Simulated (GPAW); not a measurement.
# Quasiparticle gap of K2Se (Fm-3m) in GPAW

Aim: the G0W0 gap of K2Se (Fm-3m) on LDA, step by step.

Method: LDA and many-body steps on it, plane waves, in GPAW 26.7.0.

### 1. The starting structure

The structure is cubic, space group Fm-3m (No. 225). The conventional cell has a = 7.676 Å, b = 7.676 Å, c = 7.676 Å, α = 90.00°, β = 90.00°, γ = 90.00°. K has 4 Se at 3.32 Å nearest. Nearest to Se lie 8 K at 3.32 Å. Farther neighbours and most contacts between anions are not listed.

The cell and positions come from the Crystallography Open Database and are kept as given unless a step says otherwise.

### 2. Ground state

This step: GPAW 26.7.0; DFT, LDA, plane waves, PAW.

The ground-state density comes first.

The input, run.py:

```python
import json
import numpy as np
from gpaw.mpi import world
from ase import Atoms
from gpaw import GPAW, PW, FermiDirac

atoms = Atoms(['K', 'K', 'Se'],
    cell=[[0.0000000000, 3.8380000000, 3.8380000000],
      [3.8380000000, 0.0000000000, 3.8380000000],
      [3.8380000000, 3.8380000000, 0.0000000000]],
    scaled_positions=[[0.2500000000, 0.2500000000, 0.2500000000],
      [0.7500000000, 0.7500000000, 0.7500000000],
      [0.0000000000, 0.0000000000, 0.0000000000]],
    pbc=(True, True, True))
calc = GPAW(mode=PW(450),
    xc='LDA',
    kpts={'size': (6, 6, 6), 'gamma': True},
    occupations=FermiDirac(0.001),
    nbands=-7,
    convergence={'density': 1e-6, 'bands': -3},
    maxiter=100,
    txt='gs.txt')
atoms.calc = calc
res = {'energy': atoms.get_potential_energy()}
kpts = calc.get_ibz_k_points()
res['kpts'] = kpts
res['eigenvalues'] = [calc.get_eigenvalues(kpt=k) for k in range(len(kpts))]
res['n_electrons'] = calc.get_number_of_electrons()
calc.write('gs.gpw')

if world.rank == 0:
    with open('result.json', 'w') as f:
        json.dump(res, f, default=lambda x: x.tolist())
```

The run is started by

```bash
$ mpirun -n 4 gpaw python run.py
```

Numbers of over 12 decimals in the logs are rounded to 6 here.

Output:

```text
__  _  _
 | _ |_)|_||  |
 |__||  | ||/\| - 26.7.0

Input parameters:
  mode=PW(ecut=450.000000),
  convergence={'density': 1e-06, 'bands': -3},
  kpts=MonkhorstPack(size=(6, 6, 6), gamma=True),
  maxiter=100,
  nbands=-7,
  occupations=Occupations(name='fermi-dirac', width=0.001, fixmagmom=False),
  xc=XC(name='LDA')
  [... matrices ...]
Diagonalizing LCAO Hamiltonian
Converting LCAO to pw mode

                         K

             K

       Se

Atoms  # Å, Bohr magnetons
|   | symbol |        x |        y |        z |    initial magnetic moments |
| 0 |      K | 1.919000 | 1.919000 | 1.919000 | ( 0.0000,  0.0000,  0.0000) |
| 1 |      K | 5.757000 | 5.757000 | 5.757000 | ( 0.0000,  0.0000,  0.0000) |
| 2 |     Se | 0.000000 | 0.000000 | 0.000000 | ( 0.0000,  0.0000,  0.0000) |

Unit cell  # Å
| periodic |        x |        y |        z |  lengths |    angles |
|      yes | 0.000000 | 3.838000 | 3.838000 | 5.427752 | 60.000000 |
|      yes | 3.838000 | 0.000000 | 3.838000 | 5.427752 | 60.000000 |
|      yes | 3.838000 | 3.838000 | 0.000000 | 5.427752 | 60.000000 |

Number of symmetries: 48
Symmetry operations  # r_c * U_cc + t_c -> r_c
|    | kind |            matrix            |
|  0 |  σ   |  1, 0, 0,  1, 0,-1,  1,-1, 0 |
|  1 |  C2  |  1, 0, 0,  1,-1, 0,  1, 0,-1 |
|  2 |  E   |  1, 0, 0,  0, 1, 0,  0, 0, 1 |
|  3 |  σ   |  1, 0, 0,  0, 0, 1,  0, 1, 0 |
|  4 |  C4  |  1, 0,-1,  1, 0, 0,  1,-1, 0 |
|  5 |  S6  |  1, 0,-1,  1,-1, 0,  1, 0, 0 |
|  6 |  σ   |  1, 0,-1,  0, 1,-1,  0, 0,-1 |
|  7 |  C3  |  1, 0,-1,  0, 0,-1,  0, 1,-1 |
|  8 |  S6  |  1,-1, 0,  1, 0, 0,  1, 0,-1 |
|  9 |  C4  |  1,-1, 0,  1, 0,-1,  1, 0, 0 |
| 10 |  C3  |  1,-1, 0,  0,-1, 1,  0,-1, 0 |
| 11 |  σ   |  1,-1, 0,  0,-1, 0,  0,-1, 1 |
| 12 |  σ   |  0, 1, 0,  1, 0, 0,  0, 0, 1 |
| 13 |  C4  |  0, 1, 0,  0, 1,-1, -1, 1, 0 |
| 14 |  C3  |  0, 1, 0,  0, 0, 1,  1, 0, 0 |
| 15 |  S6  |  0, 1, 0, -1, 1, 0,  0, 1,-1 |
| 16 |  C2  |  0, 1,-1,  1, 0,-1,  0, 0,-1 |
| 17 |  σ   |  0, 1,-1,  0, 1, 0, -1, 1, 0 |
| 18 |  S4  |  0, 1,-1,  0, 0,-1,  1, 0,-1 |
| 19 |  C4  |  0, 1,-1, -1, 1, 0,  0, 1, 0 |
| 20 |  C3  |  0, 0, 1,  1, 0, 0,  0, 1, 0 |
| 21 |  σ   |  0, 0, 1,  0, 1, 0,  1, 0, 0 |
| 22 |  S6  |  0, 0, 1,  0,-1, 1, -1, 0, 1 |
| 23 |  C4  |  0, 0, 1, -1, 0, 1,  0,-1, 1 |
| 24 |  S4  |  0, 0,-1,  1, 0,-1,  0, 1,-1 |
| 25 |  C3  |  0, 0,-1,  0, 1,-1,  1, 0,-1 |
| 26 |  C2  |  0, 0,-1,  0,-1, 0, -1, 0, 0 |
| 27 |  S6  |  0, 0,-1, -1, 0, 0,  0,-1, 0 |
| 28 |  S4  |  0,-1, 1,  1,-1, 0,  0,-1, 0 |
| 29 |  C4  |  0,-1, 1,  0, 0, 1, -1, 0, 1 |
| 30 |  C2  |  0,-1, 1,  0,-1, 0,  1,-1, 0 |
| 31 |  σ   |  0,-1, 1, -1, 0, 1,  0, 0, 1 |
| 32 |  C3  |  0,-1, 0,  1,-1, 0,  0,-1, 1 |
| 33 |  S6  |  0,-1, 0,  0, 0,-1, -1, 0, 0 |
| 34 |  S4  |  0,-1, 0,  0,-1, 1,  1,-1, 0 |
| 35 |  C2  |  0,-1, 0, -1, 0, 0,  0, 0,-1 |
| 36 |  C2  | -1, 1, 0,  0, 1, 0,  0, 1,-1 |
| 37 |  S6  | -1, 1, 0,  0, 1,-1,  0, 1, 0 |
| 38 |  S4  | -1, 1, 0, -1, 0, 1, -1, 0, 0 |
| 39 |  C3  | -1, 1, 0, -1, 0, 0, -1, 0, 1 |
| 40 |  S6  | -1, 0, 1,  0, 0, 1,  0,-1, 1 |
| 41 |  C2  | -1, 0, 1,  0,-1, 1,  0, 0, 1 |
| 42 |  C3  | -1, 0, 1, -1, 1, 0, -1, 0, 0 |
| 43 |  S4  | -1, 0, 1, -1, 0, 0, -1, 1, 0 |
| 44 |  C2  | -1, 0, 0,  0, 0,-1,  0,-1, 0 |
| 45 |  i   | -1, 0, 0,  0,-1, 0,  0, 0,-1 |
| 46 |  σ   | -1, 0, 0, -1, 1, 0, -1, 0, 1 |
| 47 |  C2  | -1, 0, 0, -1, 0, 1, -1, 1, 0 |

BZ-sampling:
  Number of BZ points: 216
  Number of IBZ points: 16

  Monkhorst-Pack size: [6, 6, 6]
  Monkhorst-Pack shift: [0.083333, 0.083333, 0.083333]

K-points  # in reciprocal-cell coordinates
|     |                                coordinates |     weight |
|   0 | (  0.00000000,   0.00000000,   0.00000000) | 0.00462963 |
|   1 | (  0.16666667,   0.16666667,   0.00000000) | 0.02777778 |
|   2 | (  0.16666667,   0.16666667,   0.16666667) | 0.03703704 |
|   3 | (  0.33333333,   0.16666667,   0.16666667) | 0.05555556 |
|   4 | (  0.33333333,   0.33333333,  -0.33333333) | 0.05555556 |
|   5 | (  0.33333333,   0.33333333,   0.00000000) | 0.02777778 |
|   6 | (  0.33333333,   0.33333333,   0.16666667) | 0.11111111 |
|   7 | (  0.33333333,   0.33333333,   0.33333333) | 0.03703704 |
|   8 | (  0.50000000,   0.33333333,  -0.33333333) | 0.11111111 |
|   9 | (  0.50000000,   0.33333333,  -0.16666667) | 0.05555556 |
| ... |                                            |            |
|  15 | (  0.50000000,   0.50000000,   0.50000000) | 0.01851852 |

Plane wave coefficients: 2475
Cutoff: 450.000000 eV

Spin-components: 1 (collinear spins)
Bands:           19
Projectors:      15
Spin-degeneracy: 2
Datatype:        complex128

  Storage: CPU
  Wave functions: 11_892_480 bytes (2_973_120 per core)
  Projectors: 13_770_240 bytes (3_442_560 per core)
  [... matrices ...]
Parallelization:
  kpt:    4
  domain: 1
  band:   1

Density:
  Valence electrons: 24.0
  Components: 1
  Grid points: [27 27 27]
  Charge: 0.0  # |e|

Potential:
  Grid points: [27 27 27]

species:
  K:
    name:    Potassium
    Z:       19.0
    valence: 9
    core:    10
    charge:  0.0  # [|e|]
    compensation charges:
      type: gauss
      rc: 0.35  # [Å]
      lmax: 2
    cutoffs:
      filter: 1.91  # [Å]
      core: 1.27  # [Å]
    projectors
    | kind |    occ | energy [eV] | rcut [Å] |
    |   3s |  2.000 |     -35.177 |    1.122 |
    |   4s |  1.000 |      -2.428 |    1.122 |
    |   3p |  6.000 |     -18.839 |    1.106 |
    |    p |        |       8.373 |    1.106 |
    |    d |        |       0.000 |    0.937 |

    Using partial waves for K as LCAO basis

  Se:
    name:    Selenium
    Z:       34.0
    valence: 6
    core:    28
    charge:  0.0  # [|e|]
    compensation charges:
      type: gauss
      rc: 0.27  # [Å]
      lmax: 2
    cutoffs:
      filter: 1.77  # [Å]
      core: 2.67  # [Å]
    projectors
    | kind |    occ | energy [eV] | rcut [Å] |
    |   4s |  2.000 |     -17.472 |    0.847 |
    |   4p |  4.000 |      -6.656 |    1.005 |
    |    s |        |       9.739 |    0.847 |
    |    p |        |      20.555 |    1.005 |
    |    d |        |       0.000 |    0.847 |

    Using partial waves for Se as LCAO basis

Reference energy: -98698.513611  # eV

eigensolver:
  PPCG
  Converge bands: -3
  niter=2

density mixing:
  MSR1-Mixer
  Pratt-step length: 0.05
  Maximum mixing coefficient: 0.75
  Old densities: 10
  SVD Regularization: 0.005
  Good broyden scale: 1.0
  Trust region scale: 1.0
  Backstep threshold: 4.0
  History deletion threshold: 6.0
  Fourier metric: weight=20.0, sigma=0.015

occupation numbers:
  Fermi-Dirac:
    width: 0.0010  # eV

poisson solver:
  ecut: 3600.000000  # eV

xc functional:
  name: None

Initialization done in: 0.807 s

convergence criteria:
- Maximum integral of absolute [dens]ity change: 1e-06 electrons / valence electron
- Maximum [total energy] change in last 3 cyles: 0.0005 eV / valence electron
- Maximum integral of absolute [eigenst]ate change: 4e-08 eV^2 / valence electron
maximum number of iterations: 100

SCF iterations
|iter     |     time |      energy | eigst |  dens |
|iter:   1|  |  -11.179951 | +1.24 |       |
|iter:   2|  |  -10.985739 | +0.35 | -1.10 |
|iter:   3|  |  -10.254804 | -0.14 | -1.14 |
|iter:   4|  |  -10.233523 | -0.38 | -1.59 |
|iter:   5|  |  -10.231036 | -0.80 | -1.95 |
|iter:   6|  |  -10.231081c| -1.41 | -2.59 |
|iter:   7|  |  -10.231089c| -1.84 | -3.36 |
|iter:   8|  |  -10.231090c| -1.99 | -3.92 |
|iter:   9|  |  -10.231090c| -2.55 | -4.86 |
|iter:  10|  |  -10.231090c| -3.03 | -5.46 |
|iter:  11|  |  -10.231090c| -3.82 | -5.97 |
|iter:  12|  |  -10.231090c| -4.34 | -6.89c|
|iter:  13|  |  -10.231090c| -4.91 | -7.06c|
|iter:  14|  |  -10.231090c| -5.52 | -7.82c|
|iter:  15|  |  -10.231090c| -6.10 | -8.12c|
|iter:  16|  |  -10.231090c| -6.68 | -8.95c|
|iter:  17|  |  -10.231090c| -7.20 | -9.35c|
|iter:  18|  |  -10.231090c| -7.84c| -9.79c|

Converged in 18 steps
SCF loop duration: 5.983 s (0.332 s/step)
Energy contributions relative to reference atoms: (reference = -98698.513611)
  [... matrices ...]
Energy contributions:
  Kinetic:           0.009952
  Coulomb:           1.854507
  Zero:             -1.341582
  External:          0.000000
  Xc:              -10.753966
  Entropy:          -0.000000
  Spinorbit:         0.000000
  ----------------------------
  Free energy:     -10.231090
  Extrapolated:    -10.231090

dipole moment: (-28.321509, -28.321509, -28.321509)  # |e|*Ang

Fermi level: 1.371
Eigenvalues  # (at kpt = [0.000, 0.000, 0.000])
| band index |      eig [eV] | occ [0-2] |
|          0 |       -28.014 |     2.000 |
|        ... |               |           |
|          4 |       -11.823 |     2.000 |
|          5 |       -11.636 |     2.000 |
|          6 |       -11.636 |     2.000 |
|          7 |       -11.636 |     2.000 |
|          8 |        -9.127 |     2.000 |
|          9 |         0.817 |     2.000 |
|         10 |         0.817 |     2.000 |
|         11 |         0.817 |     2.000 |
|         12 |         2.858 |     0.000 |
|         13 |         6.110 |     0.000 |
|         14 |         6.110 |     0.000 |
|         15 |         8.099 |     0.000 |
|         16 |         8.099 |     0.000 |
|         17 |         8.099 |     0.000 |
|         18 |         8.504 |     0.000 |

Gap: 1.903 eV
Transition (v -> c):
  (s=0, k=12, n=11, [0.50, 0.50, 0.00]) -> (s=0, k=0, n=12, [0.00, 0.00, 0.00])
Direct/indirect transitions are different
Direct gap: 2.040 eV
Transition at: (s=0, k=0, n=11, [0.00, 0.00, 0.00])
# Writing to gs.gpw (mode='')
  [... matrices ...]
```

Run time: 8.3 s. Hardware: 4 MPI ranks of Arm Neoverse V2, shared host; peak memory 0.66 GiB; 33 s of CPU time.

Numbers from this step:

```
total energy               : -10.23 eV
gap                        : 1.903 eV
k of the valence top       : 0.5, 0.5, 0
k of the conduction bottom : 0, 0, 0
least direct gap           : 2.040 eV
```

The gap is indirect, with the least direct gap 0.14 eV higher.

### 3. Empty states on the mesh, 2×2×2 mesh, 390 bands

The sums over transitions need many empty states on a uniform mesh; this step solves for them.

The input, run.py:

```python
import json
import numpy as np
from gpaw.mpi import world
from gpaw import GPAW

calc = GPAW('gs.gpw').fixed_density(kpts={'size': (2, 2, 2), 'gamma': True},
    parallel={'domain': 1, 'band': 1},
    txt='nscf.txt')
calc.diagonalize_full_hamiltonian(nbands=390)
calc.write('full.gpw', mode='all')
res = {}
kpts = calc.get_ibz_k_points()
res['kpts'] = kpts
res['eigenvalues'] = [calc.get_eigenvalues(kpt=k) for k in range(len(kpts))]
res['n_electrons'] = calc.get_number_of_electrons()

if world.rank == 0:
    with open('result.json', 'w') as f:
        json.dump(res, f, default=lambda x: x.tolist())
```

The run is started by

```bash
$ mpirun -n 3 gpaw python run.py
```

Output:

```text
Diagonalizing LCAO Hamiltonian
Converting LCAO to pw mode
convergence criteria:
- Maximum integral of absolute [eigenst]ate change: 4e-08 eV^2 / valence electron
maximum number of iterations: 100

SCF iterations
|iter     |     time |      energy | eigst |  dens |
|iter:   1|  |             | +1.12 |       |
|iter:   2|  |             | +0.04 |       |
|iter:   3|  |             | +0.39 |       |
[...]
|iter:  27|  |             | -7.15 |       |
|iter:  28|  |             | -7.39 |       |
|iter:  29|  |             | -7.62c|       |
SCF steps: 29
  __  _  _
 | _ |_)|_||  |
 |__||  | ||/\| - 26.7.0

Input parameters:
  mode=PW(ecut=450.000000),
  convergence={'density': 1e-06, 'bands': -3},
  gpts=array([27, 27, 27]),
  kpts=MonkhorstPack(size=(2, 2, 2), gamma=True),
  maxiter=100,
  nbands=19,
  occupations=Occupations(name='fermi-dirac', width=0.001, fixmagmom=False),
  parallel={'domain': 1, 'band': 1},
  xc=XC(name='LDA')
Matrix size: 2445x2445
# Writing to full.gpw (mode='all')
  [... matrices ...]

timing:  # [seconds]
  Total: 12.168  # ━━━━━━━━━━━━━━━━━━━━━━━━━━━━━━━━━━━━━━━━━━━━━━━━━━━━━━━━━━
```

The job ended after 17 s (3 MPI ranks; peak memory 1.6 GiB).

This step gave:

| Item | Value |
| --- | --- |
| gap | 1.903 eV |
| k of the valence top | 0.5, 0.5, 0 |
| k of the conduction bottom | 0, 0, 0 |
| least direct gap | 2.040 eV |
| k points computed | 3 |
| lowest point of the top converged band, above the valence top | 123.1408 eV |

On this mesh the gap is 1.903 eV.

### 4. Screening and self-energy, 2×2×2 mesh, 176 bands, screening to 78 eV

Now the one-shot GW correction: screening in the RPA, then the self-energy of the levels asked for.

This step: G0W0 on LDA, plane waves, PAW.

The input, run.py:

```python
import json
import numpy as np
from gpaw.mpi import world
from gpaw.response.g0w0 import G0W0

gw = G0W0('full.gpw',
    filename='gw',
    kpts=[0, 1],
    bands=(10, 14),
    ecut=78,
    nbands=176,
    integrate_gamma='WS',
    ppa=True)
gw.calculate()
res = {mode: {k: v for k, v in r.items() if k != 'sigma_eskwn'}
       for mode, r in gw.all_results.items()}

if world.rank == 0:
    with open('result.json', 'w') as f:
        json.dump(res, f, default=lambda x: x.tolist())
```

The run is started by

```bash
$ mpirun -n 4 gpaw python run.py
```

Output:

```text
Using integrator: PointIntegrator
FrequencyGridDescriptor(from 0.000+0.000j to 0.000+27.211j eV, 2 points)
Nonperiodic BCs:  [False False False]
Using integrator: PointIntegrator
FrequencyGridDescriptor(from 0.000+0.000j to 0.000+27.211j eV, 2 points)
Nonperiodic BCs:  [False False False]
  ___  _ _ _
 |   || | | |
 | | || | | |
 |__ ||_____|
 |___|

BZ k-points: Symmetries present (total): 48

  [... matrices ...]
8 k-points: 2 x 2 x 2 Monkhorst-Pack grid + [1/4,1/4,1/4]
3 k-points in the irreducible part of the Brillouin zone
       k-points in crystal coordinates                weights
   0:     0.00000000    0.00000000    0.00000000          1/8
   1:     0.50000000    0.50000000    0.00000000          3/8
   2:     0.50000000    0.50000000    0.50000000          4/8

Distributing spins, k-points and bands (1 x 2 x 4) over 4 processes
Number of blocks: 1

Quasi particle states:
k-points (IBZ indices): [0, 1]
Band range: (10, 14)
  [... matrices ...]
Computational parameters:
Plane wave cut-off: 78 eV
Number of bands: 176
Coulomb cutoff: None
Broadening: 0.1 eV

fxc modes: GW
Kernel: RPA
Using Godby-Needs plasmon-pole approximation:
  Fitting energy: i*E0, E0 = 1.000 Hartree
Summing all q:

Calculating screened Coulomb potential
No Coulomb truncation
FrequencyGridDescriptor(from 0.000+0.000j to 0.000+27.211j eV, 2 points)
Removing empty qpoint cache files...

Calculating chi0 body with:
    Ground state adapter containing:
    Number of spins: 1
    Number of kpoints: 8
    Number of irreducible kpoints: 3
    Number of completely occupied states: 12
    Number of partially occupied states: 12
    Occupied states memory: 3.604065 M / cpu

    Linear response parametrization:
    q_c: [0.0, 0.0, 0.0]
    Number of frequency points: 2
    Planewave cutoff: 78.0
    Number of bands: 176
    Number of planewaves: 169
    Broadening (eta): 1e-06
    comm.size: 4
    kncomm.size: 4
    blockcomm.size: 1

    Memory estimate of potentially large arrays:
        chi0_wGG: 0.871613 M / cpu
Integrating chi0 body.

Symmetries of q_c:
    Direct symmetries (Uq -> q): 48
    Indirect symmetries (TUq -> q): 0
In total 48 allowed symmetries.

  [... matrices ...]
3 groups of equivalent kpoints. 62.5% reduction.

Integral kind: response function
Integrating chi0 head and wings.

Symmetries of q_c:
    Direct symmetries (Uq -> q): 48
    Indirect symmetries (TUq -> q): 0
In total 48 allowed symmetries.

  [... matrices ...]
3 groups of equivalent kpoints. 62.5% reduction.

Integral kind: response function wings

Calculating chi0 body with:
    Ground state adapter containing:
    Number of spins: 1
    Number of kpoints: 8
    Number of irreducible kpoints: 3
    Number of completely occupied states: 12
    Number of partially occupied states: 12
    Occupied states memory: 3.604065 M / cpu

    Linear response parametrization:
[... the further q-points ...]

Results:
f:      Occupation numbers
eps:     KS-eigenvalues [eV]
vxc:     KS vxc [eV]
exx:     Exact exchange [eV]
sigma:   Self-energies [eV]
dsigma:  Self-energy derivatives
Z:       Renormalization factors
qp:      QP-energies [eV]

k-point 0 (0): (0.000, 0.000, 0.000)                GW
band       f     eps     vxc     exx   sigma  dsigma       Z      qp
                                                                   GW
  10   1.000   0.817 -13.041 -15.906   1.678  -0.259   0.794  -0.125
  11   1.000   0.817 -13.041 -15.906   1.678  -0.259   0.794  -0.125
  12   0.000   2.858  -7.664  -3.836  -3.041  -0.197   0.836   3.515
  13   0.000   6.110  -9.349  -4.141  -3.488  -0.213   0.824   7.528

k-point 1 (1): (0.500, 0.500, 0.000)                GW
band       f     eps     vxc     exx   sigma  dsigma       Z      qp
                                                                   GW
  10   1.000   0.954 -13.523 -16.431   1.706  -0.259   0.794  -0.000
  11   1.000   0.954 -13.523 -16.431   1.706  -0.259   0.794  -0.000
  12   0.000   4.141  -6.537  -2.766  -3.039  -0.193   0.838   4.754
  13   0.000   5.697  -8.973  -4.133  -3.469  -0.207   0.828   6.832
```

Wall time 10 s (4 MPI ranks); peak memory 1.1 GiB.

This step gave:

```yaml
g0w0_gap_on_the_points_computed: 3.515 eV
least_direct_g0w0_gap_on_the_computed_points: 3.640 eV
z_at_the_valence_top: 0.7941
z_at_the_conduction_bottom: 0.8357
starting_gap_on_the_mesh: 1.903 eV
k_of_the_valence_top: 0.5, 0.5, 0
k_of_the_conduction_bottom: 0, 0, 0
```

The gap on the mesh goes from 1.90 eV to 3.51 eV, a correction of +1.61 eV.

Limits: finite bands, cutoff and mesh; no spin-orbit coupling; coarse k mesh. v1 is the top filled band, c1 the lowest empty one. Levels before and after the correction, in eV, zero at the valence-band top of each column:

|  | conduction bottom | valence top |
| --- | --- | --- |
| Kohn-Sham | 1.90 | 0.00 |
| G0W0 | 3.51 | 0.00 |

|  | level | energy (eV) |
| --- | --- | --- |
| Kohn-Sham | Γ v2-v1 | -0.137 |
| Kohn-Sham | Γ c1 | 1.903 |
| Kohn-Sham | Γ c2 | 5.155 |
| Kohn-Sham | (0.5 0.5 0) v2-v1 | 0.000 |
| Kohn-Sham | (0.5 0.5 0) c1 | 3.186 |
| Kohn-Sham | (0.5 0.5 0) c2 | 4.742 |
| G0W0 | Γ v2-v1 | -0.125 |
| G0W0 | Γ c1 | 3.515 |
| G0W0 | Γ c2 | 7.528 |
| G0W0 | (0.5 0.5 0) v2-v1 | 0.000 |
| G0W0 | (0.5 0.5 0) c1 | 4.754 |
| G0W0 | (0.5 0.5 0) c2 | 6.832 |

### 5. Where the time went

Times are wall times on the hardware named with each run, good to a factor of about two.

| step | time | share | memory (GiB) |
| --- | --- | --- | --- |
| ground state | 8.3 s | 24 % | 0.66 |
| empty states on the mesh | 17 s | 47 % | 1.6 |
| screening and self-energy | 10 s | 29 % | 1.1 |

### 6. Summary of results

```json
{"LDA gap": "1.90 eV, indirect", "G0W0 gap on the mesh": "3.51 eV", "GW settings": "2×2×2 mesh, 176 bands, screening to 78 eV, Godby-Needs plasmon pole", "known limits": "not at the basis limit; no spin-orbit coupling; coarse k mesh"}
```

What this shows: G0W0 moves the gap on the mesh from 1.90 eV to 3.51 eV (+1.61 eV), with Z of 0.79 and 0.84 at the edges. Only 2 of the mesh's irreducible points were corrected, so a valley elsewhere could overtake. The dearest step here is «empty states on the mesh». Bands and cutoff are finite, so the gap is not at the basis limit. The miss can reach some tenths of an eV and take either sign; the mesh is an error of its own. These stock PAW sets were not made for GW; the filled d or f shell of Se lies in the frozen core, which bears on start and correction. In the G0W0 run levels were corrected at 2 k points alone, so a gap called «on the mesh» is the least over those, and an edge elsewhere would be missed. The 2×2×2 mesh is coarse for this cell, which bears on the long-range parts of exchange and screening. The many-body steps are scalar-relativistic: spin-orbit coupling is not in them.

[Paths, hosts, dates, memory and timing lines, banners, echoed tables and standing remarks are left out of the program output.]

[Logs are printed without paths, hosts, clocks, repeated set-up lines and the standing remarks that a program may print on its own settings, such as how far it seeks lower states.]

[Runs of the session that timed out or met a known fault of the program may be left out.]

[Hosts, paths, dates, database ids (printed as entryN), source tags and the programs' standing remarks are cut or masked in the printed files.]
